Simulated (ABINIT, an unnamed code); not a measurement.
## K2Se (Fm-3m): bands and cutoff in G0W0 with ABINIT

What does each rung of G0W0 on K2Se (Fm-3m) cost, and what does it buy?

Method: LDA and many-body steps on it, plane waves, in ABINIT 10.8.3.

## Step 1: The structure

It takes space group Fm-3m (No. 225, cubic). Conventional cell: a = 7.676 Å, b = 7.676 Å, c = 7.676 Å, α = 90.00°, β = 90.00°, γ = 90.00°. Nearest to K lie 4 Se at 3.32 Å. Nearest to Se lie 8 K at 3.32 Å. Farther neighbours and most contacts between anions are not listed.

The cell and positions come from the Crystallography Open Database and are kept as given unless a step says otherwise.

## Step 2: Empty states on the mesh, 2×2×2 mesh, 224 bands

This step: ABINIT 10.8.3; DFT, LDA, plane waves, norm-conserving pseudopotentials.

The sums over transitions need many empty states on a uniform mesh; this step solves for them.

File run.abi:

```
acell 3*1.0 Angstrom
rprim 
  0.000000000000 3.838000000000 3.838000000000
  3.838000000000 0.000000000000 3.838000000000
  3.838000000000 3.838000000000 0.000000000000
ntypat 2
znucl 19 34
natom 3
typat 1 1 2
xred 
  0.250000000000 0.250000000000 0.250000000000
  0.750000000000 0.750000000000 0.750000000000
  0.000000000000 0.000000000000 0.000000000000
pp_dirpath "pseudos"
pseudos "K.upf, Se.upf"
ecut 48
ngkpt 2 2 2
nshiftk 1
shiftk 0 0 0
kptopt 1
chksymbreak 0
iscf -2
irdden 1
istwfk *1
nband 224
nbdbuf 20
tolwfr 1e-09
nstep 60
prtvol 0
indata_prefix "in"
outdata_prefix "out"
tmpdata_prefix "tmp"
```

Run with:

```
> OMP_NUM_THREADS=1 mpirun -n 4 abinit run.abi > log
```

Numbers of over 12 decimals in the logs are rounded to 6 here.

Log:

```text
.Version 10.8.3 of ABINIT. v10.8.2 released Aug 2026.

 Symmetries : space group Fm -3 m (#225); Bravais cF (face-center cubic)
[... echo of the input left out ...]
== DATASET  1 ==================================================================
-   mpi_nproc: 4, omp_nthreads: 1 (-1 if OMP is not activated)
-    --> not optimal distribution: autoparal keyword recommended in input file <--

--- !DatasetInfo
iteration_state: {dtset: 1, }
dimensions: {natom: 3, nkpt: 3, mband: 224, nsppol: 1, nspinor: 1, nspden: 1, mpw: 12150, }
cutoff_energies: {ecut:  48.0, pawecutdg:  -1.0, }
[...]
2.90549    2.90549    2.93062    2.93062    2.93062    2.95518    2.95518    2.95518
   3.01411    3.01412    3.01418    3.04046    3.04279    3.05668    3.05755    3.07210
 prteigrs : prtvol=0 or 1, do not print more k-points.

== END DATASET(S) ==============================================================
================================================================================

 -outvars: echo values of variables after computation  --------
            nband         224
             nkpt           3
          spgroup         225
 [... the other variables as echoed above ...]

 Calculation completed.
```

It took 1.9 min on 4 MPI ranks of Arm Neoverse V1, shared host; peak memory 0.49 GiB; 7.8 min of CPU time.

This step gave:

```
gap                                                           : 1.896 eV
k of the valence top                                          : 0.5, 0.5, 0
k of the conduction bottom                                    : 0, 0, 0
least direct gap                                              : 2.037 eV
k points computed                                             : 3
lowest point of the top converged band, above the valence top : 72.8378 eV
```

On this mesh the gap is 1.896 eV.

The density comes from a self-consistent run that is not shown.

## Step 3: Screening, 2×2×2 mesh, 43 bands, screening to 62.6 eV

The RPA dielectric matrix is built and inverted for each q.

This step: RPA screening on LDA, plane waves, norm-conserving pseudopotentials.

Edit run.abi of step 2 so:

```diff
@@ -21,10 +21,11 @@
 chksymbreak 0
-iscf -2
-irdden 1
 istwfk *1
-nband 224
-nbdbuf 20
-tolwfr 1e-09
-nstep 60
-prtvol 0
+occopt 1
+irdwfk 1
+optdriver 3
+nband 43
+ecuteps 2.3
+inclvkb 2
+awtr 1
+symchi 1
 indata_prefix "in"
```

Log:

```text
.Version 10.8.3 of ABINIT. v10.8.2 released Aug 2026.

 Symmetries : space group Fm -3 m (#225); Bravais cF (face-center cubic)
[... echo of the input left out ...]
== DATASET  1 ==================================================================
-   mpi_nproc: 4, omp_nthreads: 1 (-1 if OMP is not activated)

--- !DatasetInfo
iteration_state: {dtset: 1, }
dimensions: {natom: 3, nkpt: 3, mband: 43, nsppol: 1, nspinor: 1, nspden: 1, mpw: 12150, }
cutoff_energies: {ecut:  48.0, pawecutdg:  -1.0, }
electrons: {nelect:   4.20000000E+01, charge:   0.00000000E+00, occopt:   1.00000000E+00, tsmear:   1.00000000E-02, }

 SCREENING: Calculation of the susceptibility and dielectric matrices

 Based on a program developped by R.W. Godby, V. Olevano, G. Onida, and L. Reining.
 Incorporated in ABINIT by V. Olevano, G.-M. Rignanese, and M. Torrent.
.Using double precision arithmetic ; gwpc =  8

[... cell and pseudopotentials left out ...]
--------------------------------------------------------------------------------

 ==== K-mesh for the wavefunctions ====
 Number of points in the irreducible wedge :     3
[... list of points left out ...]
 Together with 48 symmetry operations and time-reversal symmetry
 yields     8 points in the full Brillouin Zone.

 ==== Q-mesh for the screening function ====
 Number of points in the irreducible wedge :     3
[... list of points left out ...]
 Together with 48 symmetry operations and time-reversal symmetry
 yields     8 points in the full Brillouin Zone.

 setmesh: FFT mesh size selected  =    40x   40x   40
          total number of points  =        64000

 vcoul_init : cutoff-mode = AUXILIARY_FUNCTION
 q-points for optical limit:   1
     1)      0.000010    0.000020    0.000030

- screening: taking advantage of time-reversal symmetry
- Maximum band index for partially occupied states nbvw = 21
- Remaining bands to be divided among processors   nbcw = 22
- Number of bands treated by each node ~5

 Number of electrons calculated from density =   42.0000; Expected =   42.0000
 average of density, n =  0.055044
 r_s =    1.6308
 omega_plasma =   22.6313 [eV]

 calculating chi0 at frequencies [eV] :
  1    0.000000E+00    0.000000E+00
  2    0.000000E+00    2.263130E+01

--------------------------------------------------------------------------------
  q-point number  1        q = ( 0.000000, 0.000000, 0.000000) [r.l.u.]
--------------------------------------------------------------------------------
[... chi0 elements left out ...]
 For q-point:  0.000010 0.000020 0.000030
  dielectric constant =   4.5010
  dielectric constant without local fields =   5.5248

  Average fulfillment of the sum rule on Im[epsilon] for q-point    1 :     21.00  [%]
[... wings left out ...]
  q-point number  2        q = ( 0.500000, 0.000000, 0.000000) [r.l.u.]
--------------------------------------------------------------------------------
[... chi0 elements left out ...]
  Average fulfillment of the sum rule on Im[epsilon] for q-point    2 :     29.17  [%]

 [... 1 further q-points ...]
```

The job ended after 6.5 s (4 MPI ranks; peak memory 0.85 GiB).

Numbers from this step:

| Item | Value |
| --- | --- |
| ε∞ with local fields, on this mesh, along the program's q direction | 4.501 |
| the same without local fields | 5.525 |
| plasma frequency | 22.63 eV |
| plane waves in the screening matrix | 137 |

Local fields lower ε∞ by 19 %. On a Γ-centred mesh this coarse the value itself is usually too large, while a short band sum pulls it down.

## Step 4: 43 bands, 62.6 eV

The self-energy is evaluated for the states that the input lists, and the levels follow from it, in one-shot runs by the linearised quasiparticle equation.

This step: G0W0 on LDA, plane waves, norm-conserving pseudopotentials.

Edit run.abi of step 3 so:

```diff
@@ -24,8 +24,17 @@
 irdwfk 1
-optdriver 3
+optdriver 4
 nband 43
+gwcalctyp 0
+ecutsigx 48
+symsigma 1
+nkptgw 2
+kptgw 
+  0.5000000000 0.5000000000 0.0000000000
+  0.0000000000 0.0000000000 0.0000000000
+bdgw 
+  20 23
+  19 24
 ecuteps 2.3
-inclvkb 2
-awtr 1
-symchi 1
+irdscr 1
+ppmodel 1
 indata_prefix "in"
```

Log:

```text
.Version 10.8.3 of ABINIT. v10.8.2 released Aug 2026.

 Symmetries : space group Fm -3 m (#225); Bravais cF (face-center cubic)
[... echo of the input left out ...]
== DATASET  1 ==================================================================
-   mpi_nproc: 4, omp_nthreads: 1 (-1 if OMP is not activated)

--- !DatasetInfo
iteration_state: {dtset: 1, }
dimensions: {natom: 3, nkpt: 3, mband: 43, nsppol: 1, nspinor: 1, nspden: 1, mpw: 12150, }
cutoff_energies: {ecut:  48.0, pawecutdg:  -1.0, }
electrons: {nelect:   4.20000000E+01, charge:   0.00000000E+00, occopt:   1.00000000E+00, tsmear:   1.00000000E-02, }

 SIGMA: Calculation of the GW corrections

 Based on a program developped by R.W. Godby, V. Olevano, G. Onida, and L. Reining.
 Incorporated in ABINIT by V. Olevano, G.-M. Rignanese, and M. Torrent.
.Using double precision arithmetic ; gwpc =  8

[... cell and pseudopotentials left out ...]
--------------------------------------------------------------------------------

 ==== K-mesh for the wavefunctions ====
 Number of points in the irreducible wedge :     3
[... list of points left out ...]
 Together with 48 symmetry operations and time-reversal symmetry
 yields     8 points in the full Brillouin Zone.

 ==== Q-mesh for screening function ====
 Number of points in the irreducible wedge :     3
[... list of points left out ...]
 Together with 48 symmetry operations and time-reversal symmetry
 yields     8 points in the full Brillouin Zone.

 vcoul_init : cutoff-mode = AUXILIARY_FUNCTION
 q-points for optical limit:   1
     1)      0.000010    0.000020    0.000030
 setmesh: FFT mesh size selected  =    64x   64x   64
          total number of points  =       262144

 Number of electrons calculated from density =   42.0000; Expected =   42.0000
 average of density, n =  0.055044
 r_s =    1.6308
 omega_plasma =   22.6313 [eV]

 === KS Band Gaps ===
  >>>> For spin  1
   Minimum direct gap =   2.0370 [eV], located at k-point      :   0.0000  0.0000  0.0000
   Fundamental gap    =   1.8954 [eV], Top of valence bands at :   0.5000  0.5000  0.0000
                                       Bottom of conduction at :   0.0000  0.0000  0.0000
 SIGMA fundamental parameters:
 PLASMON POLE MODEL  1
 number of plane-waves for SigmaX                12039
 number of plane-waves for SigmaC and W            137
 number of plane-waves for wavefunctions         12039
 number of bands                                    43
 number of independent spin polarizations            1
 number of spinorial components                      1
 number of k-points in IBZ                           3
 number of q-points in IBZ                           3
 number of symmetry operations                      48
 number of k-points in BZ                            8
 number of q-points in BZ                            8
 number of frequencies for dSigma/dE                 9
 frequency step for dSigma/dE [eV]                0.25
 number of omega for Sigma on real axis              0
 max omega for Sigma on real axis  [eV]           0.00
 zcut for avoiding poles [eV]                     0.10

 EPSILON^-1 parameters (SCR file):
 dimension of the eps^-1 matrix on file            137
 dimension of the eps^-1 matrix used               137
 number of plane-waves for wavefunctions         12039
 number of bands                                    43
 number of q-points in IBZ                           3
 number of frequencies                               2
 number of real frequencies                          1
 number of imag frequencies                          1

 matrix elements of self-energy operator (all in [eV])

 Perturbative Calculation

--- !SelfEnergy_ee
iteration_state: {dtset: 1, }
kpoint     : [   0.500,    0.500,    0.000, ]
spin       : 1
KS_gap     :    3.186
QP_gap     :    4.120
Delta_QP_KS:    0.934
data: !SigmaeeData |
     Band     E0 <VxcDFT>   SigX SigC(E0)      Z dSigC/dE  Sig(E)    E-E0       E
       20   1.333 -12.865 -15.166   2.489   0.802  -0.248 -12.715   0.150   1.483
       21   1.333 -12.865 -15.166   2.489   0.802  -0.248 -12.715   0.150   1.483
       22   4.519  -6.138  -2.411  -2.441   0.843  -0.186  -5.054   1.084   5.603
       23   6.073  -8.433  -3.605  -2.451   0.840  -0.190  -6.435   1.998   8.070

--- !SelfEnergy_ee
iteration_state: {dtset: 1, }
kpoint     : [   0.000,    0.000,    0.000, ]
spin       : 1
KS_gap     :    2.037
QP_gap     :    3.074
Delta_QP_KS:    1.037
data: !SigmaeeData |
     Band     E0 <VxcDFT>   SigX SigC(E0)      Z dSigC/dE  Sig(E)    E-E0       E
       19   1.191 -12.522 -14.767   2.456   0.801  -0.248 -12.353   0.169   1.361
       20   1.191 -12.522 -14.767   2.456   0.801  -0.248 -12.353   0.169   1.361
       21   1.191 -12.522 -14.767   2.456   0.801  -0.248 -12.353   0.169   1.361
       22   3.228  -7.106  -3.228  -2.443   0.841  -0.189  -5.899   1.207   4.435
       23   6.490  -8.961  -3.837  -2.444   0.838  -0.193  -6.715   2.246   8.736
       24   6.490  -8.961  -3.837  -2.444   0.838  -0.193  -6.715   2.246   8.736

== END DATASET(S) ==============================================================
================================================================================

 -outvars: echo values of variables after computation  --------
           etotal      0.0000000000E+00
            nband          43
             nkpt           3
          spgroup         225
 [... the other variables as echoed above ...]

 Calculation completed.
```

Elapsed: 5 s, on 4 MPI ranks; peak memory 0.96 GiB.

This step gave:

| Item | Value |
| --- | --- |
| G0W0 gap on the points computed | 2.952 eV |
| starting gap on the mesh | 1.896 eV |
| k of the valence top | 0.5, 0.5, 0 |
| k of the conduction bottom | 0, 0, 0 |
| Z at the valence top | 0.802 |
| Z at the conduction bottom | 0.841 |
| least direct G0W0 gap on the computed points | 3.074 eV |

The gap on the mesh goes from 1.90 eV to 2.95 eV, a correction of +1.06 eV.

## Step 5: Screening, 2×2×2 mesh, 95 bands, screening to 114.3 eV

This step: RPA screening on LDA, plane waves, norm-conserving pseudopotentials.

Edit run.abi of step 4 so:

```diff
@@ -24,17 +24,8 @@
 irdwfk 1
-optdriver 4
-nband 43
-gwcalctyp 0
-ecutsigx 48
-symsigma 1
-nkptgw 2
-kptgw 
-  0.5000000000 0.5000000000 0.0000000000
-  0.0000000000 0.0000000000 0.0000000000
-bdgw 
-  20 23
-  19 24
-ecuteps 2.3
-irdscr 1
-ppmodel 1
+optdriver 3
+nband 95
+ecuteps 4.2
+inclvkb 2
+awtr 1
+symchi 1
 indata_prefix "in"
```

Log:

```text
.Version 10.8.3 of ABINIT. v10.8.2 released Aug 2026.

 Symmetries : space group Fm -3 m (#225); Bravais cF (face-center cubic)
[... echo of the input left out ...]
== DATASET  1 ==================================================================
-   mpi_nproc: 4, omp_nthreads: 1 (-1 if OMP is not activated)

--- !DatasetInfo
iteration_state: {dtset: 1, }
dimensions: {natom: 3, nkpt: 3, mband: 95, nsppol: 1, nspinor: 1, nspden: 1, mpw: 12150, }
cutoff_energies: {ecut:  48.0, pawecutdg:  -1.0, }
electrons: {nelect:   4.20000000E+01, charge:   0.00000000E+00, occopt:   1.00000000E+00, tsmear:   1.00000000E-02, }

 SCREENING: Calculation of the susceptibility and dielectric matrices

 Based on a program developped by R.W. Godby, V. Olevano, G. Onida, and L. Reining.
 Incorporated in ABINIT by V. Olevano, G.-M. Rignanese, and M. Torrent.
.Using double precision arithmetic ; gwpc =  8

[... cell and pseudopotentials left out ...]
--------------------------------------------------------------------------------

 ==== K-mesh for the wavefunctions ====
 Number of points in the irreducible wedge :     3
[... list of points left out ...]
 Together with 48 symmetry operations and time-reversal symmetry
 yields     8 points in the full Brillouin Zone.

 ==== Q-mesh for the screening function ====
 Number of points in the irreducible wedge :     3
[... list of points left out ...]
 Together with 48 symmetry operations and time-reversal symmetry
 yields     8 points in the full Brillouin Zone.

 setmesh: FFT mesh size selected  =    45x   45x   45
          total number of points  =        91125

 vcoul_init : cutoff-mode = AUXILIARY_FUNCTION
 q-points for optical limit:   1
     1)      0.000010    0.000020    0.000030

- screening: taking advantage of time-reversal symmetry
- Maximum band index for partially occupied states nbvw = 21
- Remaining bands to be divided among processors   nbcw = 74
- Number of bands treated by each node ~18

 Number of electrons calculated from density =   42.0000; Expected =   42.0000
 average of density, n =  0.055044
 r_s =    1.6308
 omega_plasma =   22.6313 [eV]

 calculating chi0 at frequencies [eV] :
  1    0.000000E+00    0.000000E+00
  2    0.000000E+00    2.263130E+01

--------------------------------------------------------------------------------
  q-point number  1        q = ( 0.000000, 0.000000, 0.000000) [r.l.u.]
--------------------------------------------------------------------------------
[... chi0 elements left out ...]
 For q-point:  0.000010 0.000020 0.000030
  dielectric constant =   4.5328
  dielectric constant without local fields =   5.5602

  Average fulfillment of the sum rule on Im[epsilon] for q-point    1 :     37.22  [%]
[... wings left out ...]
  q-point number  2        q = ( 0.500000, 0.000000, 0.000000) [r.l.u.]
--------------------------------------------------------------------------------
[... chi0 elements left out ...]
  Average fulfillment of the sum rule on Im[epsilon] for q-point    2 :     41.34  [%]

 [... 1 further q-points ...]
```

Wall time 16 s (4 MPI ranks); peak memory 1.3 GiB; 65 s of CPU time.

Numbers from this step:

```yaml
eps_infinity_with_local_fields_on_this_mesh_along_the_program_s_q_direction: 4.533
the_same_without_local_fields: 5.560
plasma_frequency: 22.63 eV
plane_waves_in_the_screening_matrix: 331
```

(Continued in part 2 of 2.)

[Paths, hosts, dates, memory and timing lines, banners, echoed tables and standing remarks are left out of the program output.]

[Logs are printed without paths, hosts, clocks, repeated set-up lines and the standing remarks that a program may print on its own settings, such as how far it seeks lower states.]

[Runs of the session that timed out or met a known fault of the program may be left out.]

[Hosts, paths, dates, database ids (printed as entryN), source tags and the programs' standing remarks are cut or masked in the printed files.]

[G0W0 gaps are taken among the corrected bands and points alone; a level outside them can change the order at an edge.]

[Where the unnamed code stands beside ABINIT at settings called matched, ABINIT's density can come from a denser mesh and the files from another edition; pairs whose starting gaps differed by over 0.03 eV were left out, so agreement reads better than it is.]
